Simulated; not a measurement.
## Muon sites in NaF

Aim: the sites at which an implanted muon comes to rest in NaF, and what a muon-spin experiment would see there. The muon is a hydrogen atom in the runs.

Calculated with an electronic-structure code; DFT, PBE, plane-wave PAW, PAW set soft_2, spin-polarised where the cell is neutral, scalar-relativistic.

### Step 1. Set-up

The cell holds 17 atoms: 8 Na, 8 F and 1 H. Cell: a = 6.562 Å, b = 6.562 Å, c = 6.562 Å, α = 90.0°, β = 120.0°, γ = 60.0°. It derives from NaF (Villiaumite). Nearest the centre at fractional (0.259, 0.116, 0.627): H17 at 0.00 Å, F14 at 1.96 Å, Na7 at 1.97 Å, Na3 at 2.00 Å, Na5 at 2.01 Å, F13 at 2.01 Å, F11 at 2.02 Å, F15 at 2.04 Å. The cell carries charge +1.

### Step 2. Start at (0.259, 0.116, 0.627), cell charge +1

The muon is put into a void, 1.96 Å from the nearest atom. The cell has one electron fewer, as for a bare positive muon.

The input, input.yaml:

```yaml
crystal:
  lattice:
    - [4.64, 0.0, 4.64]
    - [4.64, 4.64, 0.0]
    - [-4.64, 4.64, 0.0]
  atoms:
    - { symbol: Na, position: [0.0, 0.0, 0.0] }
    - { symbol: Na, position: [0.0, 0.5, 0.0] }
    - { symbol: Na, position: [0.5, 0.0, 0.0] }
    - { symbol: Na, position: [0.5, 0.5, 0.0] }
    - { symbol: Na, position: [0.0, 0.0, 0.5] }
    - { symbol: Na, position: [0.0, 0.5, 0.5] }
    - { symbol: Na, position: [0.5, 0.0, 0.5] }
    - { symbol: Na, position: [0.5, 0.5, 0.5] }
    - { symbol: F, position: [0.5, 0.25, 0.25] }
    - { symbol: F, position: [0.5, 0.75, 0.25] }
    - { symbol: F, position: [0.0, 0.25, 0.25] }
    - { symbol: F, position: [0.0, 0.75, 0.25] }
    - { symbol: F, position: [0.5, 0.25, 0.75] }
    - { symbol: F, position: [0.5, 0.75, 0.75] }
    - { symbol: F, position: [0.0, 0.25, 0.75] }
    - { symbol: F, position: [0.0, 0.75, 0.75] }
    - { symbol: H, position: [0.25885, 0.11604, 0.62727] }
total_charge: 1
kpoints:
  mp_grid: { grid: [2, 2, 2] }
scf:
  lower_state_search: "off"
  occupations: { method: fermi_dirac, width: 0.02 }
hamiltonian:
  xc: pbe
output:
  efg: { contact_densities: true, quadrupole_moments_barn: { Na: 0.104 } }
  forces: true
# [... lines on directions and stored grids left out ...]
relax:
  f_tol: 0.03
  max_steps: 35
```

Command:

```bash
dft run input.yaml --threads 4 --pin off --max-ram 8192MiB --backend cpu --events-out ev --progress --plain --runs-dir out
```

Numbers of over 12 decimals in the logs are rounded to 6 here.

Log:

```text
Engine: dft, aarch64-unknown-linux-gnu
Pseudopotentials: kind: paw
Pseudopotential: Na, paw, valence charge 9, recommended cutoff 420 eV (normal), Na.paw
Pseudopotential: F, paw, valence charge 7, recommended cutoff 420 eV (normal), F.paw
Pseudopotential: H, paw, valence charge 1, recommended cutoff 420 eV (normal), H.paw
Functional definition: PBE
  parameter kappa = 0.804
  parameter beta = 0.066725
  exchange = pbe_x(kappa = kappa, mu = beta*pi^2/3)
  correlation = pbe_c(beta = beta)
Crystal: 17 atoms, lattice volume = 199.795 Å³
Basis set: ecut = 420 eV, 3839 PW (Γ), exchange–correlation on 90×90×90 points (8 copies of the dense FFT grid, shifted against one another)
Bands: 81, of which v1, the nominal top of the filled ones, is band 64 counted from 1 (63 counted from 0)
Symmetry: 1 space group operations
Space group: P1 (ITA 1), of the structure as read, at distance tolerance 5.8e-5 Å
k-points: 8
Non-local potential: Na, projectors of the file, l = 0: 3, l = 1: 2, l = 2: 1
Non-local potential: F, projectors of the file, l = 0: 2, l = 1: 2, l = 2: 1
Non-local potential: H, projectors of the file, l = 0: 2, l = 1: 1
PAW form: soft (Blöchl's): semilocal exchange-correlation on the pseudo side does not see the compensation charge
PAW one-centre angular grid: Na, 110 points (default); XC on 64 Gauss nodes
PAW one-centre angular grid: F, 110 points (default); XC on 64 Gauss nodes
PAW one-centre angular grid: H, 110 points (default); XC on 64 Gauss nodes
Initial density: superposition of atomic densities (neutral atoms scaled as one to the charged cell's electrons: chi_scale 0, normalization atom), corrected by the library's trained network
Initial wavefunctions: pseudopotential atomic-orbital guess
Functional: x = pbe(κ = 0.804, μ = 0.219515), c = pbe(β = 0.066725)
SCF iter   1: F=—  HF=-18396.612558 eV  |F-HF|=—  |Δ(HF+E_count)|=         —  Δρ=3.85e-2  dr2=3.49e0  ethr=1.77e-3  ⟨swp⟩=6.0  Hψ=2213  notcnv=0  defer=6
preconditioner: auto → Resta (q_TF=auto, 2.533 Å⁻¹)  ε∞=2.4  [insulator: Δε(μ)=3.740 eV  Ē_g=23.516 eV  σ=0.020 eV  W_gap=1.00  n_scr=58 (ndim 8)  ℏωp=27.8 eV  f_vac=0.110  D(μ)=0.00/eV (n_scr^D=0)  ε∞_Penn≈2.4]
SCF iter   2: F=—  HF=-18395.479538 eV  |F-HF|=—  |Δ(HF+E_count)|=    1.13e0  Δρ=1.55e-2  dr2=5.10e-1  ethr=1.77e-3  ⟨swp⟩=2.9  Hψ=1013  notcnv=0  defer=77
SCF iter   3: F=—  HF=-18395.281744 eV  |F-HF|=—  |Δ(HF+E_count)|=   1.98e-1  Δρ=8.12e-3  dr2=1.20e-1  ethr=3.98e-4  ⟨swp⟩=2.9  Hψ=1023  notcnv=0  defer=77
SCF iter   4: F=—  HF=-18395.238003 eV  |F-HF|=—  |Δ(HF+E_count)|=   4.37e-2  Δρ=2.41e-3  dr2=1.73e-2  ethr=9.38e-5  ⟨swp⟩=3.0  Hψ=839  notcnv=0  defer=77
[...]
NSCF: frozen V_eff on 8 k-points
[...]
SCF converged after 4 iterations
Free energy (F): -18398.689416 eV
Harris-Foulkes:  -18398.689416 eV  (|F-HF|=1.14e-8)
Internal energy: -18398.689416 eV  (E = F + TS)
E sigma→0 (E₀):  -18398.689416 eV
Fermi energy:    4.292964 eV
[...]
--- Forces (eV/Å), atoms counted from 1 ---
  atom   1  Na    -0.00002369    -0.00229813     0.00271241
  atom   2  Na     0.00250197    -0.00012624    -0.00139639
  atom   3  Na     0.02186492    -0.02634263    -0.00570971
  atom   4  Na     0.00030999     0.00471034    -0.00293621
  atom   5  Na     0.00122764     0.00129380     0.00354169
  atom   6  Na     0.00004022     0.00080943    -0.00305702
  atom   7  Na    -0.02822982     0.02284493    -0.01318634
  atom   8  Na     0.00473382     0.00032931    -0.00127271
[...]
atom  14  F     -0.01819528    -0.01736994     0.01075795
  atom  15  F      0.00055894    -0.00049756    -0.00280274
  atom  16  F      0.00270565    -0.00243962    -0.00036711
  atom  17  H      0.00434261     0.00682521     0.01432125
  max |Σ_I F_I| component: 9.17e-5 eV/Å
--- PAW observables at the nuclei: V_zz in 10²¹ V/m², potentials from the cell's mean, atoms counted from 1 ---
[...]
atom  16  F  V_zz =    +0.670716   η = 0.0773   by run symmetry: allowed
            electrostatic potential = -735.803713 V   contact ρ = 3126.290957 e/Å³
  atom  17  H  V_zz =    -0.560154   η = 0.8118   by run symmetry: allowed
            electrostatic potential = -33.216292 V   contact ρ = 2.172685 e/Å³
--- Band table (eV; the first three rows and the last of 8) ---
  k-point 0: bands = [... 60 lower, 1.2810, 1.2878, 1.3507, 1.3732, 7.1986, 11.0050, 11.6831, 12.1204, ... 13 higher]
  k-point 1: bands = [... 60 lower, 1.1124, 1.2032, 1.2986, 1.3170, 8.5887, 9.4151, 11.7166, 12.2536, ... 13 higher]
  k-point 2: bands = [... 60 lower, 1.0939, 1.1137, 1.3184, 1.3277, 8.8931, 9.2111, 11.8288, 12.0956, ... 13 higher]
  k-point 7: bands = [... 60 lower, 1.0920, 1.0949, 1.1526, 1.1615, 9.2991, 9.7662, 11.0374, 11.2484, ... 13 higher]
--- Relaxed structure (10 steps of the walk, 10 accepted, 0 SCFs on fresh bases) ---
  F+E_penalty+E_count = -18398.68941617 eV   max|allowed force component| = 2.824e-2 eV/Å
  atoms:
    - { symbol: Na, position: [-0.00785206, -0.00717143, -0.00381631] }
    - { symbol: Na, position: [-0.00781897, 0.514456, -0.00379251] }
    - { symbol: Na, position: [0.486450, 0.00662039, 0.045978] }
    - { symbol: Na, position: [0.486346, 0.506406, -0.00180912] }
    - { symbol: Na, position: [-0.020457, 0.020970, 0.489634] }
    - { symbol: Na, position: [-0.019999, 0.498575, 0.489843] }
    - { symbol: Na, position: [0.488735, 0.00549894, 0.441116] }
    - { symbol: Na, position: [0.485629, 0.506776, 0.487473] }
    - { symbol: F, position: [0.486108, 0.271627, 0.242836] }
    - { symbol: F, position: [0.486302, 0.741718, 0.242939] }
    - { symbol: F, position: [-0.019848, 0.259627, 0.226993] }
    - { symbol: F, position: [-0.00787137, 0.753637, 0.258875] }
    - { symbol: F, position: [0.484429, 0.183917, 0.741980] }
    - { symbol: F, position: [0.483921, 0.831766, 0.741714] }
    - { symbol: F, position: [-0.020901, 0.260177, 0.752677] }
    - { symbol: F, position: [-0.00702425, 0.753213, 0.733572] }
    - { symbol: H, position: [0.482701, 0.00822832, 0.741058] }
```

Elapsed: 22 s, on 4 threads of Arm Neoverse V1, shared host; peak memory 0.68 GiB.

Step by step:

```
step  energy less that of the first step (eV)  largest force component (eV/Å)
   1                                   0.0000                          0.9377
   2                                  -1.2369                          0.7213
   3                                  -1.7591                          0.5188
   4                                  -2.2111                          1.1410
   5                                  -2.7913                          0.9060
   6                                  -3.0280                          0.4392
   7                                  -3.2132                          0.4237
   8                                  -3.3780                          0.2911
   9                                  -3.4564                          0.0287
  10                                  -3.4564                          0.0282
```

The atoms that moved most (Å):

```
atom      dx      dy      dz  length
 H17   0.010   0.028   1.039   1.039
 F13  -0.342  -0.344  -0.072   0.490
 F14   0.343   0.341  -0.075   0.490
 Na7   0.246  -0.248  -0.052   0.353
 Na3  -0.245   0.244  -0.063   0.352
 F15  -0.062   0.060  -0.097   0.130
 F11   0.059  -0.062  -0.092   0.126
 Na6  -0.052  -0.054  -0.093   0.119
```

The relaxed structure:

```xyz
17
Lattice="4.6400 0.0000 4.6400 4.6400 4.6400 0.0000 -4.6400 4.6400 0.0000" Properties=species:S:1:pos:R:3 pbc="T T T"
Na   -0.0520   -0.0510   -0.0364
Na    2.3684    2.3695   -0.0363
Na    2.0745    0.2441    2.2571
Na    4.6148    2.3413    2.2566
Na   -2.2695    2.3692   -0.0949
Na   -0.0523    4.5863   -0.0928
Na    0.2465    2.0723    2.2677
Na    2.3429    4.6133    2.2533
F     2.3891    2.3871    2.2555
F     4.5708    4.5688    2.2564
F     0.0593    2.2579   -0.0921
F     2.2592    4.6981   -0.0365
F    -0.3417    4.2962    2.2478
F     2.6632    7.3009    2.2454
F    -2.3822    4.6996   -0.0970
F     0.0585    6.8987   -0.0326
H    -1.1606    3.4767    2.2397
```

Nearest to the muon at the end: F 1.15 Å, F 1.16 Å, Na 1.99 Å, Na 1.99 Å, Na 2.81 Å, Na 2.81 Å. The second moment of the nuclear dipoles gives a zero-field width Δ of 1.488 μs⁻¹; so close to fluorine the signal oscillates rather than decays.

With ¹⁹F at 1.15 Å and ¹⁹F at 1.16 Å as the nearest spin-1/2 nuclei, the zero-field signal is simulated from their dipoles alone.

Zero field, powder, muon with the nuclei of the cluster table alone, static positions. Table of muon polarisation, P(t) by time:

```
time (μs)  muon polarisation, P(t)
      0.0                    1.000
      0.5                    0.571
      1.0                    0.152
      1.5                    0.482
      2.0                    0.712
      2.5                    0.414
      3.0                    0.349
      3.5                    0.533
      4.0                    0.350
      4.5                    0.251
      5.0                    0.713
      5.5                    0.867
      6.0                    0.326
      6.5                    0.202
      7.0                    0.761
      7.5                    0.842
      8.0                    0.339
      8.5                    0.269
      9.0                    0.528
      9.5                    0.416
     10.0                    0.343
     10.5                    0.648
     11.0                    0.598
     11.5                    0.185
     12.0                    0.395
     12.5                    0.959
     13.0                    0.750
     13.5                    0.190
     14.0                    0.350
     14.5                    0.723
     15.0                    0.516
```

The relaxation ends 203 meV an atom lower, with a largest force component of 0.028 eV/Å.

### Step 3. Start at (0.259, 0.116, 0.627), neutral cell

The muon is put into a void, 1.96 Å from the nearest atom. The cell keeps the electron, as for muonium.

input.yaml, as its differences from that of step 2:

```diff
@@ -22,4 +22,5 @@
     - { symbol: F, position: [0.0, 0.75, 0.75] }
-    - { symbol: H, position: [0.25885, 0.11604, 0.62727] }
-total_charge: 1
+    - { symbol: H, position: [0.25885, 0.11604, 0.62727], spin: 0.8 }
+magnetization:
+  spin_polarized: true
 kpoints:
```

Log:

```text
[...]
Crystal: 17 atoms, lattice volume = 199.795 Å³
Basis set: ecut = 420 eV, 3839 PW (Γ), exchange–correlation on 90×90×90 points (8 copies of the dense FFT grid, shifted against one another)
Bands: 82, of which v1, the nominal top of the filled ones, is band 65 counted from 1 (64 counted from 0)
Symmetry: 1 space group operations
[...]
k-points: 8
[...]
Starting moments: Σ|m| = 0.8 μB on 1 of 17 sites
[...]
SCF iter   1: F=—  HF=-18413.022974 eV  |F-HF|=—  |Δ(HF+E_count)|=         —  Δρ=1.05e-1 (↑9.79e-2 ↓1.05e-1)  dr2=6.09e1  dr2_m=1.15e-1  M=0.961 μB ∫|m|=0.973 μB  β_m=0.30  ethr=3.10e-3  ⟨swp⟩=6.0  Hψ=4723  notcnv=0  defer=11
[...]
spin=Collinear: Resta preconditioning applied to the charge; magnetization (m = ρ↑ − ρ↓) channel mixes plain (no charge-response kernel on spin).
[...]
atoms:
    - { symbol: Na, position: [0.00161043, -0.00228578, 0.000734651] }
    - { symbol: Na, position: [0.00121973, 0.500292, 0.000535928] }
    - { symbol: Na, position: [0.507438, -0.00383231, 0.010813] }
    - { symbol: Na, position: [0.499395, 0.500207, 0.000462903] }
    - { symbol: Na, position: [-0.00677523, -0.00376714, 0.496534] }
    - { symbol: Na, position: [-0.00602517, 0.509192, 0.496908] }
    - { symbol: Na, position: [0.507663, -0.00394425, 0.496354] }
    - { symbol: Na, position: [0.499301, 0.500257, 0.498647] }
    - { symbol: F, position: [0.499667, 0.250762, 0.249707] }
    - { symbol: F, position: [0.500044, 0.749122, 0.249896] }
    - { symbol: F, position: [-0.0089, 0.254139, 0.235941] }
    - { symbol: F, position: [0.000967907, 0.749198, 0.249970] }
    - { symbol: F, position: [0.510027, 0.254127, 0.754884] }
    - { symbol: F, position: [0.509770, 0.735610, 0.754757] }
    - { symbol: F, position: [-0.0089172, 0.254146, 0.754910] }
    - { symbol: F, position: [0.00105783, 0.749152, 0.750880] }
    - { symbol: H, position: [0.251305, 0.123666, 0.625337] }
[key lines of the parts left out:]
SCF converged after 4 iterations
Magnetization: 1.0000 μB (65.0000 up, 64.0000 down)
Free energy (F): -18392.101006 eV
Fermi energy:    4.800991 eV
```

It took 17 s on 4 threads; peak memory 0.73 GiB; 64 s of CPU time.

The steps of the relaxation:

```
step  energy less that of the first step (eV)  largest force component (eV/Å)
   1                                   0.0000                          0.3785
   2                                  -0.1074                          0.1775
   3                                  -0.1480                          0.0286
   4                                  -0.1480                          0.0287
```

The atoms that moved most (Å):

```
atom      dx      dy      dz  length
 F14  -0.044  -0.045   0.045   0.077
 F13   0.043   0.042   0.047   0.076
 F11   0.043  -0.046  -0.041   0.075
 F15  -0.045   0.042  -0.041   0.074
 Na7   0.034  -0.035   0.036   0.061
 Na3  -0.033   0.032   0.035   0.058
 Na5  -0.033  -0.034  -0.031   0.057
 Na6   0.029   0.028  -0.028   0.049
```

Final coordinates:

```
Na F H
1.0
     4.64000    0.00000    4.64000
     4.64000    4.64000    0.00000
    -4.64000    4.64000    0.00000
Na F H
8 8 1
Direct
  0.00161 0.99771 0.00073
  0.00122 0.50029 0.00054
  0.50744 0.99617 0.01081
  0.49940 0.50021 0.00046
  0.99322 0.99623 0.49653
  0.99397 0.50919 0.49691
  0.50766 0.99606 0.49635
  0.49930 0.50026 0.49865
  0.49967 0.25076 0.24971
  0.50004 0.74912 0.24990
  0.99110 0.25414 0.23594
  0.00097 0.74920 0.24997
  0.51003 0.25413 0.75488
  0.50977 0.73561 0.75476
  0.99108 0.25415 0.75491
  0.00106 0.74915 0.75088
  0.25131 0.12367 0.62534
```

Nearest to the muon at the end: Na 2.06 Å, Na 2.07 Å, Na 2.07 Å, Na 2.07 Å, F 2.08 Å, F 2.09 Å. The cell keeps 1.00 μB; muon coupling A_iso 4436 MHz.

### Step 4. Start at (0.512, 0.088, 0.256), cell charge +1

The muon is put 1.02 Å from its nearest atom, a rough guess at a bonding site. The cell has one electron fewer, as for a bare positive muon.

input.yaml, as its differences from that of step 3:

```diff
@@ -22,5 +22,4 @@
     - { symbol: F, position: [0.0, 0.75, 0.75] }
-    - { symbol: H, position: [0.25885, 0.11604, 0.62727], spin: 0.8 }
-magnetization:
-  spin_polarized: true
+    - { symbol: H, position: [0.51185, 0.08829, 0.25593] }
+total_charge: 1
 kpoints:
@@ -35,3 +34,2 @@
   forces: true
-# [... lines on directions and stored grids left out ...]
 relax:
```

Log:

```text
Warning: the atoms were moved onto the symmetric positions of the space group found under crystal.symmetry.tolerance 1.0e-5 (fractional; no operation is sought that the atoms, as they stand in a round, miss by more than twice it, and no atom is moved by as much as it), and the run uses the moved positions. Before a round's move an operation carried an atom to 6.18e-5 Å from where it should land, the largest such dist [...]
[...]
Crystal: 17 atoms, lattice volume = 199.795 Å³
Basis set: ecut = 420 eV, 3839 PW (Γ), exchange–correlation on 90×90×90 points (8 copies of the dense FFT grid, shifted against one another)
Bands: 81, of which v1, the nominal top of the filled ones, is band 64 counted from 1 (63 counted from 0)
Symmetry: 2 space group operations
[...]
k-points: 6 of 8
[...]
F+E_penalty+E_count = -18398.68987511 eV   max|allowed force component| = 5.854e-3 eV/Å
  atoms:
    - { symbol: Na, position: [-0.00542129, 0.018922, -0.00271065] }
    - { symbol: Na, position: [-0.00573574, 0.497555, -0.00286787] }
    - { symbol: Na, position: [0.500726, 0.00487355, -0.051843] }
    - { symbol: Na, position: [0.500696, 0.504743, -0.00519137] }
    - { symbol: Na, position: [0.00713684, -0.00887057, 0.503568] }
    - { symbol: Na, position: [0.0068209, 0.512793, 0.503410] }
    - { symbol: Na, position: [0.500726, 0.00487355, 0.552569] }
    - { symbol: Na, position: [0.500696, 0.504743, 0.505887] }
    - { symbol: F, position: [0.500689, 0.182419, 0.250344] }
    - { symbol: F, position: [0.500681, 0.829739, 0.250341] }
    - { symbol: F, position: [-0.00601336, 0.258487, 0.259773] }
    - { symbol: F, position: [0.00740469, 0.751778, 0.240916] }
    - { symbol: F, position: [0.500699, 0.269297, 0.750349] }
    - { symbol: F, position: [0.500694, 0.740410, 0.750347] }
    - { symbol: F, position: [-0.00601336, 0.258487, 0.734213] }
    - { symbol: F, position: [0.00740469, 0.751778, 0.766488] }
    - { symbol: H, position: [0.500659, 0.00626362, 0.250329] }
[key lines of the parts left out:]
SCF converged after 7 iterations
Free energy (F): -18398.689875 eV
Fermi energy:    4.292323 eV
```

The job ended after 13 s (4 threads; peak memory 0.64 GiB).

Step by step:

```
step  energy less that of the first step (eV)  largest force component (eV/Å)
   1                                   0.0000                          2.4440
   2                                  -1.0210                          0.9242
   3                                  -1.3996                          0.9744
   4                                  -1.6247                          0.5648
   5                                  -1.6122                          1.7623
   6                                  -1.7391                          0.3468
   7                                  -1.7723                          0.0933
   8                                  -1.7755                          0.0059
```

Relaxation step 5 was tried and not accepted.

The run keeps the 2 symmetry operations that it works with, so distortions that break them were not tested.

The atoms that moved most (Å):

```
atom      dx      dy      dz  length
 H17  -0.407  -0.407  -0.052   0.577
 F10   0.372   0.372   0.003   0.525
  F9  -0.312  -0.312   0.003   0.441
 Na7  -0.218   0.267   0.003   0.344
 Na3   0.267  -0.218   0.003   0.344
 F13   0.091   0.091   0.003   0.129
 Na6   0.075   0.075   0.032   0.111
 Na1   0.075   0.075  -0.025   0.109
```

Nearest to the muon at the end: F 1.16 Å, F 1.16 Å, Na 1.98 Å, Na 1.98 Å, Na 2.82 Å, Na 2.82 Å. The second moment of the nuclear dipoles gives a zero-field width Δ of 1.484 μs⁻¹; so close to fluorine the signal oscillates rather than decays.

(Part 1 of 2 ends here.)

[Logs are printed without paths, hosts, clocks, repeated set-up lines and the standing remarks that a program may print on its own settings, such as how far it seeks lower states.]

[Hosts, paths, dates, database ids (printed as entryN), source tags and the programs' standing remarks are cut or masked in the printed files.]
